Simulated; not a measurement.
## Polarisability and absorbance of two-dimensional MgI2

Aim: how much light one layer of MgI2 absorbs, and at which energies.

Program: an electronic-structure code. Level of theory: DFT, PBE, plane-wave PAW, default files, scalar-relativistic, independent-particle optical response without local fields. Results are calculated unless marked as measured.

**1. The starting structure**

The cell holds 3 atoms: 2 I and 1 Mg. Its edges and angles: a = 4.140 Å, b = 4.140 Å, c = 30.680 Å, α = 90.0°, β = 90.0°, γ = 120.0°. It derives from MgI2. One layer cut from layered MgI2. Vacuum lies along c. The height across the vacuum is the one that the program set for its solve, not the one typed.

**2. Relaxation**

Spectra hang on bond lengths, so the cell is first brought to its minimum.

This step: DFT, PBE, plane-wave PAW, default files, scalar-relativistic, relaxation.

input.yaml reads:

```yaml
crystal:
  lattice:
    - [4.14, 0.0, 0.0]
    - [-2.07, 3.58534517, 0.0]
    - [0.0, 0.0, 19.44]
  atoms:
    - { symbol: I, position: [0.0, 0.0, 0.58847737] }
    - { symbol: I, position: [0.66666667, 0.33333333, 0.41152263] }
    - { symbol: Mg, position: [0.33333333, 0.66666667, 0.5] }
  periodic: [true, true, false]
kpoints:
  mp_grid: { grid: [8, 8, 1] }
scf:
  occupations: { method: fermi_dirac, width: 0.05 }
hamiltonian:
  xc: pbe
  pseudopotentials: { kind: paw }
output:
  forces: true
  stress: true
relax:
  f_tol: 0.02
  max_steps: 50
  cell: {}
```

Started as:

```bash
> dft run input.yaml --threads 4 --pin off --max-ram 8192MiB --backend cpu --events-out ev --progress --plain --runs-dir out
```

Numbers of over 12 decimals in the logs are rounded to 6 here.

Log:

```text
Warning: crystal.periodic: the lattice vector that does not repeat stood 0.000° off the slab's normal, 19.440 Å along it as the deck builds it. The run solves the slab on a vector along the normal, 30.680 Å long, with every atom where it was (on the deck's vector they left 16.00 Å outside them, and the widest stretch free of ions among them is 1.72 Å). A fractional position that the run reports is one of the run's ce [...]
crystal.periodic: the lattice vector that does not repeat stood 0.000° off the slab's normal, 19.440 Å along it as the deck builds it. The run solves the slab on a vector along the normal, 30.680 Å long, with every atom where it was (on the deck's vector they left 16.00 Å outside them, and the widest stretch free of ions among them is 1.72 Å). A fractional position that the run reports is one of the run's cell, which [...]
Engine: dft, aarch64-unknown-linux-gnu
Pseudopotentials: kind: paw
Pseudopotential: I, paw, valence charge 17, recommended cutoff 420 eV (normal), I.paw
Pseudopotential: Mg, paw, valence charge 10, recommended cutoff 420 eV (normal), Mg.paw
Functional definition: PBE
  parameter kappa = 0.804
  parameter beta = 0.066725
  exchange = pbe_x(kappa = kappa, mu = beta*pi^2/3)
  correlation = pbe_c(beta = beta)
Crystal: 3 atoms, lattice volume = 455.393 Å³
Basis set: ecut = 420 eV, 8779 PW (Γ), exchange–correlation on 60×60×432 points (8 copies of the dense FFT grid, shifted against one another)
Bands: 27, of which v1, the nominal top of the filled ones, is band 22 counted from 1 (21 counted from 0)
Symmetry: 12 space group operations
Space group: P-3m1 (ITA 164), of the structure as read, at distance tolerance 7.7e-5 Å
k-points: 10 of 64
Non-local potential: I, projectors of the file, l = 0: 2, l = 1: 2, l = 2: 2, l = 3: 2
Non-local potential: Mg, projectors of the file, l = 0: 3, l = 1: 2, l = 2: 1
PAW form: soft (Blöchl's): semilocal exchange-correlation on the pseudo side does not see the compensation charge
PAW one-centre angular grid: I, 590 points (default); XC on 64 Gauss nodes
PAW one-centre angular grid: Mg, 110 points (default); XC on 64 Gauss nodes
Initial density: superposition of atomic densities (neutral atoms: chi_scale 0, normalization atom), corrected by the library's trained network
Initial wavefunctions: pseudopotential atomic-orbital guess
Functional: x = pbe(κ = 0.804, μ = 0.219515), c = pbe(β = 0.066725)
SCF iter   1: F=—  HF=-16952.805287 eV  |F-HF|=—  |Δ(HF+E_count)|=         —  Δρ=4.99e-4  dr2=3.03e-3  ethr=1.77e-3  ⟨swp⟩=19.2  Hψ=2186  notcnv=0
preconditioner: auto → Resta (q_TF=auto, 1.848 Å⁻¹)  ε∞=1.5  [insulator: Δε(μ)=3.550 eV  Ē_g=9.926 eV  σ=0.050 eV  W_gap=1.00  n_scr=48 (ndim 8)  ℏωp=7.0 eV  f_vac=0.759  D(μ)=0.00/eV (n_scr^D=0)  ε∞_Penn≈1.5  vacuum switching on, ρ_ref=7.1e-3 e/Å³]
SCF iter   2: F=—  HF=-16952.803619 eV  |F-HF|=—  |Δ(HF+E_count)|=   1.67e-3  Δρ=2.49e-4  dr2=3.41e-4  ethr=6.89e-6  ⟨swp⟩=3.7  Hψ=740  notcnv=0  defer=10
SCF iter   3: F=—  HF=-16952.803783 eV  |F-HF|=—  |Δ(HF+E_count)|=   1.64e-4  Δρ=1.14e-4  dr2=7.21e-5  ethr=7.75e-7  ⟨swp⟩=3.6  Hψ=552  notcnv=0  defer=10
SCF iter   4: F=—  HF=-16952.803948 eV  |F-HF|=—  |Δ(HF+E_count)|=   1.65e-4  Δρ=2.40e-5  dr2=4.85e-6  ethr=1.64e-7  ⟨swp⟩=2.9  Hψ=373  notcnv=0  defer=10
SCF iter   5: F=—  HF=-16952.803953 eV  |F-HF|=—  |Δ(HF+E_count)|=   4.41e-6  Δρ=4.21e-6  dr2=2.47e-7  ethr=1.10e-8  ⟨swp⟩=3.0  Hψ=396  notcnv=0  defer=10
SCF iter   6: F=-16952.803953 eV  HF=-16952.803953 eV  |F-HF|=1.49e-7  |Δ(HF+E_count)|=   3.64e-7  Δρ=1.21e-6  dr2=6.13e-9  ethr=2.27e-10  ⟨swp⟩=7.0  Hψ=1062  notcnv=0
SCF 1 converged in 6 iterations: F = -16952.803953 eV  dr2 = 6.13e-9
  greatest PAW one-centre occupation: 1.000 electrons in one spin orbital (limit 2), on the Mg atom at site 2 (counted from 0), in its partial waves of l = 0
relax step   1: F+E_penalty+E_count = -16952.80395329 eV  Δ(F+E_penalty+E_count) = +0.000e0 eV  max|allowed force component| = 1.154e-1 eV/Å  Δτ_max = 0.0000 Å  P = +0.445 N/m  Ω = 455.393 Å³  fix = [c, alpha, beta]  reactions: c +0.000 N/m  (6 SCF iters, dr2 threshold 1.00e-7 eV, accepted)
Crystal: 3 atoms, lattice volume = 464.485 Å³
Basis set: ecut = 420 eV, 8977 PW (Γ), exchange–correlation on 60×60×432 points (8 copies of the dense FFT grid, shifted against one another)
Initial density: handed on by an earlier stage of this run
Initial wavefunctions: those handed on with the density
iter 1 solved again at ethr=1.14e-5 eV; its pass at ethr=3.10e-3 eV (dr2=5.00e-3 eV) is discarded
SCF iter   1: F=—  HF=-16952.812463 eV  |F-HF|=—  |Δ(HF+E_count)|=         —  Δρ=1.02e-3  dr2=4.87e-3  ethr=1.14e-5  ⟨swp⟩=3.0  Hψ=1869  notcnv=0
preconditioner: auto → Resta (q_TF=auto, 1.842 Å⁻¹)  ε∞=1.5  [insulator: Δε(μ)=3.662 eV  Ē_g=9.978 eV  σ=0.050 eV  W_gap=1.00  n_scr=58 (ndim 8)  ℏωp=6.9 eV  f_vac=0.764  D(μ)=0.00/eV (n_scr^D=0)  ε∞_Penn≈1.5  vacuum switching on, ρ_ref=7.2e-3 e/Å³]
SCF iter   2: F=—  HF=-16952.811527 eV  |F-HF|=—  |Δ(HF+E_count)|=   9.35e-4  Δρ=4.67e-4  dr2=8.47e-4  ethr=1.11e-5  ⟨swp⟩=2.6  Hψ=431  notcnv=0
SCF iter   3: F=—  HF=-16952.811410 eV  |F-HF|=—  |Δ(HF+E_count)|=   1.17e-4  Δρ=2.30e-4  dr2=2.12e-4  ethr=1.92e-6  ⟨swp⟩=3.0  Hψ=414  notcnv=0
SCF iter   4: F=—  HF=-16952.811440 eV  |F-HF|=—  |Δ(HF+E_count)|=   3.02e-5  Δρ=3.08e-5  dr2=3.71e-6  ethr=4.81e-7  ⟨swp⟩=3.4  Hψ=487  notcnv=0
SCF iter   5: F=-16952.811442 eV  HF=-16952.811442 eV  |F-HF|=4.47e-8  |Δ(HF+E_count)|=   1.35e-6  Δρ=5.72e-6  dr2=1.96e-7  ethr=6.82e-10  ⟨swp⟩=4.6  Hψ=1406  notcnv=0
SCF 2 converged in 5 iterations: F = -16952.811442 eV  dr2 = 1.96e-7
relax step   2: F+E_penalty+E_count = -16952.81144151 eV  Δ(F+E_penalty+E_count) = -7.488e-3 eV  max|allowed force component| = 1.176e-1 eV/Å  Δτ_max = 0.0621 Å  P = +0.401 N/m  Ω = 464.485 Å³  energy of the carried Pulay correction = -1.706e-4 eV  fix = [c, alpha, beta]  reactions: c +0.000 N/m  (5 SCF iters, dr2 threshold 3.00e-7 eV, accepted)
Crystal: 3 atoms, lattice volume = 464.991 Å³
iter 1 solved again at ethr=1.07e-6 eV; its pass at ethr=3.10e-3 eV (dr2=4.71e-4 eV) is discarded
SCF iter   1: F=—  HF=-16952.814211 eV  |F-HF|=—  |Δ(HF+E_count)|=         —  Δρ=2.58e-4  dr2=4.61e-4  ethr=1.07e-6  ⟨swp⟩=3.4  Hψ=1572  notcnv=0
preconditioner: auto → Resta (q_TF=auto, 1.842 Å⁻¹)  ε∞=1.5  [insulator: Δε(μ)=3.667 eV  Ē_g=9.960 eV  σ=0.050 eV  W_gap=1.00  n_scr=58 (ndim 8)  ℏωp=6.9 eV  f_vac=0.763  D(μ)=0.00/eV (n_scr^D=0)  ε∞_Penn≈1.5  vacuum switching on, ρ_ref=7.2e-3 e/Å³]
SCF iter   2: F=—  HF=-16952.814119 eV  |F-HF|=—  |Δ(HF+E_count)|=   9.16e-5  Δρ=1.21e-4  dr2=6.86e-5  ethr=1.05e-6  ⟨swp⟩=2.5  Hψ=374  notcnv=0
SCF iter   3: F=—  HF=-16952.814157 eV  |F-HF|=—  |Δ(HF+E_count)|=   3.80e-5  Δρ=6.56e-5  dr2=1.27e-5  ethr=1.56e-7  ⟨swp⟩=3.8  Hψ=568  notcnv=0
SCF iter   4: F=—  HF=-16952.814157 eV  |F-HF|=—  |Δ(HF+E_count)|=   4.41e-7  Δρ=2.80e-5  dr2=2.55e-6  ethr=2.88e-8  ⟨swp⟩=2.0  Hψ=329  notcnv=0
SCF iter   5: F=-16952.814157 eV  HF=-16952.814157 eV  |F-HF|=7.84e-9  |Δ(HF+E_count)|=   1.49e-7  Δρ=5.83e-6  dr2=1.17e-7  ethr=6.82e-10  ⟨swp⟩=5.4  Hψ=1222  notcnv=0
SCF 3 converged in 5 iterations: F = -16952.814157 eV  dr2 = 1.17e-7
relax step   3: F+E_penalty+E_count = -16952.81415681 eV  Δ(F+E_penalty+E_count) = -2.715e-3 eV  max|allowed force component| = 3.771e-2 eV/Å  Δτ_max = 0.0154 Å  P = +0.256 N/m  Ω = 464.991 Å³  energy of the carried Pulay correction = -1.800e-4 eV  fix = [c, alpha, beta]  reactions: c +0.000 N/m  (5 SCF iters, dr2 threshold 3.00e-7 eV, accepted)
[...]
relax step   4: F+E_penalty+E_count = -16952.81530516 eV  Δ(F+E_penalty+E_count) = -1.148e-3 eV  max|allowed force component| = 1.095e-3 eV/Å  Δτ_max = 0.0023 Å  P = +0.046 N/m  Ω = 468.709 Å³  energy of the carried Pulay correction = -2.487e-4 eV  fix = [c, alpha, beta]  reactions: c +0.000 N/m  (5 SCF iters, dr2 threshold 9.05e-8 eV, accepted)
Initial wavefunctions: pseudopotential atomic-orbital guess (no wavefunctions were taken with the density)
iter 1 solved again at ethr=4.89e-7 eV; its pass at ethr=3.10e-3 eV (dr2=2.15e-4 eV) is discarded
SCF iter   1: F=—  HF=-16952.800889 eV  |F-HF|=—  |Δ(HF+E_count)|=         —  Δρ=2.40e-4  dr2=6.45e-6  ethr=4.89e-7  ⟨swp⟩=5.1  Hψ=3057  notcnv=0
preconditioner: auto → Resta (q_TF=auto, 1.839 Å⁻¹)  ε∞=1.5  [insulator: Δε(μ)=3.654 eV  Ē_g=9.900 eV  σ=0.050 eV  W_gap=1.00  n_scr=58 (ndim 8)  ℏωp=6.9 eV  f_vac=0.763  D(μ)=0.00/eV (n_scr^D=0)  ε∞_Penn≈1.5  vacuum switching on, ρ_ref=7.1e-3 e/Å³]
SCF iter   2: F=—  HF=-16952.810606 eV  |F-HF|=—  |Δ(HF+E_count)|=   9.72e-3  Δρ=1.20e-4  dr2=1.58e-6  ethr=1.47e-8  ⟨swp⟩=4.1  Hψ=604  notcnv=0
SCF iter   3: F=—  HF=-16952.815248 eV  |F-HF|=—  |Δ(HF+E_count)|=   4.64e-3  Δρ=1.90e-5  dr2=4.68e-7  ethr=3.60e-9  ⟨swp⟩=3.8  Hψ=538  notcnv=0  defer=1
SCF iter   4: F=—  HF=-16952.815495 eV  |F-HF|=—  |Δ(HF+E_count)|=   2.47e-4  Δρ=5.07e-6  dr2=3.95e-8  ethr=1.06e-9  ⟨swp⟩=4.0  Hψ=628  notcnv=0  defer=1
SCF iter   5: F=—  HF=-16952.815529 eV  |F-HF|=—  |Δ(HF+E_count)|=   3.33e-5  Δρ=1.07e-6  dr2=1.03e-9  ethr=8.99e-11  ⟨swp⟩=4.0  Hψ=657  notcnv=0  defer=1
SCF iter   6: F=—  HF=-16952.815532 eV  |F-HF|=—  |Δ(HF+E_count)|=   3.74e-6  Δρ=1.89e-7  dr2=8.90e-11  ethr=2.34e-12  ⟨swp⟩=3.2  Hψ=424  notcnv=0  defer=1
SCF iter   7: F=-16952.815533 eV  HF=-16952.815533 eV  |F-HF|=3.91e-9  |Δ(HF+E_count)|=   2.74e-7  Δρ=2.22e-8  dr2=2.78e-12  ethr=1.00e-12  ⟨swp⟩=9.9  Hψ=1481  notcnv=0
SCF 5 converged in 7 iterations: F = -16952.815533 eV  dr2 = 2.78e-12
relax step   5: F+E_penalty+E_count = -16952.81553271 eV  Δ(F+E_penalty+E_count) = -2.275e-4 eV  max|allowed force component| = 1.106e-3 eV/Å  Δτ_max = 0.0000 Å  P = +0.045 N/m  Ω = 468.709 Å³  fix = [c, alpha, beta]  reactions: c +0.000 N/m  stress off target by 4.46e-2 N/m on what of the cell is left free  SCF on the basis re-selected at this cell (its energy is not comparable with the rows above)  (7 SCF iters)
basis re-selected at this cell: Δ(F+E_penalty+E_count) = -2.275e-4 eV, ΔP = -0.001 N/m vs the last step (what re-selecting the basis moved, of the pressure what is left beyond the Pulay correction that the steps carried, after the strain that the cell walked since its last selection, with what the two solves' SCF thresholds leave and, on support functions, any second-order correction that the steps lacked; it is no m [...]
SCF converged after 7 iterations
Free energy (F): -16952.815533 eV
Harris-Foulkes:  -16952.815533 eV  (|F-HF|=3.91e-9)
Internal energy: -16952.815533 eV  (E = F + TS)
E sigma→0 (E₀):  -16952.815533 eV
Fermi energy:    -4.618861 eV
--- Per-component energies (eV) ---
  E_band       = -1617.188349
  E_kinetic    = 453.061750
  E_local      = -72954.288608  (includes V_loc(G=0)·N_el)
  E_nonlocal   = -85.664591
  E_hartree    = 36063.898117
  E_xc         = -284.737235
  E_vxc        = -294.089800  (∫ρ·V_xc dr)
  E_paw        = -9926.401752  (= ΣΔE_a)
  E_vpaw       = -864.003146  (= ΣTr[D̂ρ^β])
  E_aug_tail   = -0.000015  (compensation charges beyond the density's cutoff)
  E_ewald      = 29781.316802
  E_smearing   = -0.000000  (= −TS)
  E_closure    = -0.000000  (closes the sum)
  Σ components = -16952.815533   (vs F -16952.815533, Δ=0.00e0)
--- Forces (eV/Å), atoms counted from 1 ---
  atom   1  I      0.00000000    -0.00000000    -0.00110568
  atom   2  I     -0.00000000     0.00000000     0.00110568
  atom   3  Mg     0.00000000     0.00000000     0.00000000
  max |Σ_I F_I| component: 1.16e-18 eV/Å
--- 2D stress c σ (N/m, compression-positive) ---
        0.044562       0.000000      -0.000000
        0.000000       0.044562       0.000000
       -0.000000       0.000000       0.000000
  P = ½ c Tr σ = 0.0446 N/m
--- Relaxed structure (4 steps of the walk, 4 accepted, 1 SCFs on fresh bases) ---
  F+E_penalty+E_count = -16952.81553271 eV   max|allowed force component| = 1.106e-3 eV/Å   (the final SCF, on the basis selected at the relaxed cell)
  cell:  # Å, volume = 468.7094 Å³
    - [4.200092, 0, 0]
    - [-2.100046, 3.637387, 0]
    - [0, 0, 30.680000]
  atoms:
    - { symbol: I, position: [-1.3740241915386052e-18, 0, 0.371435] }
    - { symbol: I, position: [0.666667, 0.333333, 0.262202] }
    - { symbol: Mg, position: [0.333333, 0.666667, 0.316819] }
```

Wall time 7.8 s (4 threads of Arm Neoverse V2, shared host); peak memory 0.76 GiB.

With the open boundary the program solves in a cell lengthened to 30.7 Å along the normal; volumes below are of that cell.

The steps of the relaxation:

```
step  energy less that of the first step (eV)  largest force component (eV/Å)  volume (Å³)
   1                                   0.0000                          0.1154       455.39
   2                                  -0.0075                          0.1176       464.48
   3                                  -0.0102                          0.0377       464.99
   4                                  -0.0114                          0.0011       468.71
  5*                                  -0.0116                          0.0011       468.71
```

Relaxation steps marked * repeat the geometry before them on a plane-wave basis chosen anew for their cell, so energy and pressure can jump there.

Forces are held to the 12 operations that the run works with; a distortion that breaks them can't arise in this run.

```
cell as run  before  after  change
      a (Å)   4.140  4.200  +1.5 %
      b (Å)   4.140  4.200  +1.5 %
```

The atoms that moved most (Å, along periodic axes as changes of fractional coordinates times the final cell, across vacuum about the mean position):

```
atom     dx     dy      dz  length
  I1  0.000  0.000  -0.044   0.044
  I2  0.000  0.000   0.044   0.044
```

Final coordinates:

```
I Mg
1.0
     4.20009    0.00000    0.00000
    -2.10005    3.63739    0.00000
     0.00000    0.00000   30.68000
I Mg
2 1
Direct
  0.00000 0.00000 0.37144
  0.66667 0.33333 0.26220
  0.33333 0.66667 0.31682
```

The relaxation ends with a largest force component of 0.0011 eV/Å.

**3. Ground state and bands**

First the ground state: is it a metal or has it a gap?

This step: DFT, PBE, plane-wave PAW, default files, scalar-relativistic, ground state.

The cell differs from the one that the last finished run ended in (c 30.680 → 18.350 Å).

input.yaml reads:

```yaml
crystal:
  lattice:
    - [4.2000923368, 0.0, 0.0]
    - [-2.1000461684, 3.6373866619, 0.0]
    - [0.0, 0.0, 18.35]
  atoms:
    - { symbol: I, position: [0.0, 0.0, 0.5913148473] }
    - { symbol: I, position: [0.6666666667, 0.3333333333, 0.4086851527] }
    - { symbol: Mg, position: [0.3333333333, 0.6666666667, 0.5] }
kpoints:
  mp_grid: { grid: [7, 7, 1] }
  band_path:
    path:
      - [0.0, 0.0, 0.0]
      - [0.5, 0.0, 0.0]
      - [0.33333333, 0.33333333, 0.0]
      - [0.0, 0.0, 0.0]
    npoints: 20
scf:
  occupations: { method: fermi_dirac, width: 0.05 }
  n_extra_bands: 7
hamiltonian:
  xc: pbe
  pseudopotentials: { kind: paw }
output:
  forces: true
  stress: true
  populations: true
  write_bands: true
```

Log:

```text
[...]
Crystal: 3 atoms, lattice volume = 280.340 Å³
Basis set: ecut = 420 eV, 5407 PW (Γ), exchange–correlation on 60×60×250 points (8 copies of the dense FFT grid, shifted against one another)
Bands: 29, of which v1, the nominal top of the filled ones, is band 22 counted from 1 (21 counted from 0)
Symmetry: 12 space group operations
[...]
k-points: 8 of 49
[...]
SCF iter   1: F=—  HF=-16952.813625 eV  |F-HF|=—  |Δ(HF+E_count)|=         —  Δρ=5.24e-4  dr2=6.94e-4  ethr=1.77e-3  ⟨swp⟩=10.5  Hψ=1374  notcnv=0  defer=1
[...]
SCF iter   9: F=-16952.815374 eV  HF=-16952.815374 eV  |F-HF|=1.55e-8  |Δ(HF+E_count)|=   8.68e-8  Δρ=1.16e-6  dr2=1.89e-8  ethr=2.27e-10  ⟨swp⟩=12.1  Hψ=1191  notcnv=0
SCF 1 converged in 9 iterations: F = -16952.815374 eV  dr2 = 1.89e-8
[...]
NSCF: frozen V_eff on 61 k-points
SCF converged after 9 iterations
Free energy (F): -16952.815374 eV
[...]
Internal energy: -16952.815374 eV  (E = F + TS)
E sigma→0 (E₀):  -16952.815374 eV
Fermi energy:    -0.491654 eV
[...]
--- Forces (eV/Å), atoms counted from 1 ---
  atom   1  I     -0.00000000    -0.00000000    -0.00116700
  atom   2  I     -0.00000000     0.00000000     0.00116700
  atom   3  Mg     0.00000000     0.00000000     0.00000000
  max |Σ_I F_I| component: 4.63e-18 eV/Å
--- Stress (GPa, compression-positive) ---
        0.025141       0.000000      -0.000000
        0.000000       0.025141       0.000000
       -0.000000       0.000000      -0.002315
  P = ⅓ Tr σ = 0.0160 GPa (0.160 kbar)
--- Band table (eV; the first three rows and the last of 8) ---
  k-point 0: bands = [... 18 lower, -2.6197, -2.6197, -2.3517, -2.3517, 1.6438, 2.5588, 3.7120, 3.7851, ... 3 higher]
  k-point 1: bands = [... 18 lower, -2.9399, -2.8379, -2.7982, -2.4025, 2.1957, 3.1250, 3.6636, 3.8473, ... 3 higher]
  k-point 2: bands = [... 18 lower, -3.6702, -3.2016, -2.8291, -2.5859, 1.9585, 3.1948, 3.8074, 4.4804, ... 3 higher]
  k-point 7: bands = [... 18 lower, -4.4992, -3.9551, -3.1863, -2.9075, 2.1030, 3.9289, 4.3760, 5.2471, ... 3 higher]
--- Löwdin populations: 3 sites ---
  site symbol       q [e]
     0      I     17.5704
     1      I     17.5704
     2     Mg      8.6360
  spilling = 0.005070 (of n_electrons = 44.000000)
```

It took 3.3 s on 4 threads; peak memory 0.62 GiB.

In the SCF lines HF is the Harris–Foulkes energy and dr2 the Hartree energy of the density residual, in eV; the loop may stop once dr2 is under the threshold and the program's other checks hold. Hψ counts applications of the Hamiltonian.

Numbers from this step:

```
free energy                  : -16952.8154 eV
Fermi energy                 : -0.4917 eV
gap by band count            : 3.737 eV
electrons                    : 44
symmetry operations          : 12
gap on the k-mesh            : 3.737 eV
gap on the path              : 3.655 eV
least direct gap on the path : 3.996 eV
```

There is a gap, 3.65 eV on the path, so no carriers' term is needed.

The electronic bands at the labelled points (eV, zero at the Fermi level; v1 is the highest filled band, c1 the lowest empty one):

```
  point     v4     v3     v2     v1    c1    c2    c3    c4
      Γ  -2.13  -2.13  -1.86  -1.86  2.13  3.05  4.20  4.28
halfway  -3.05  -2.62  -2.33  -2.04  2.62  3.67  4.33  4.81
      M  -3.13  -2.98  -2.50  -2.27  1.79  3.64  3.92  4.81
halfway  -3.60  -3.24  -2.60  -2.43  2.33  4.40  4.48  4.93
      K  -4.17  -3.67  -2.55  -2.55  2.58  4.65  4.65  6.09
halfway  -3.43  -2.60  -2.52  -2.22  2.88  4.19  4.29  4.85
      Γ  -2.13  -2.13  -1.86  -1.86  2.13  3.05  4.20  4.28
```

[end of part 1 of 2]

[Logs are printed without paths, hosts, clocks, repeated set-up lines and the standing remarks that a program may print on its own settings, such as how far it seeks lower states.]

[Hosts, paths, dates, database ids (printed as entryN), source tags and the programs' standing remarks are cut or masked in the printed files.]
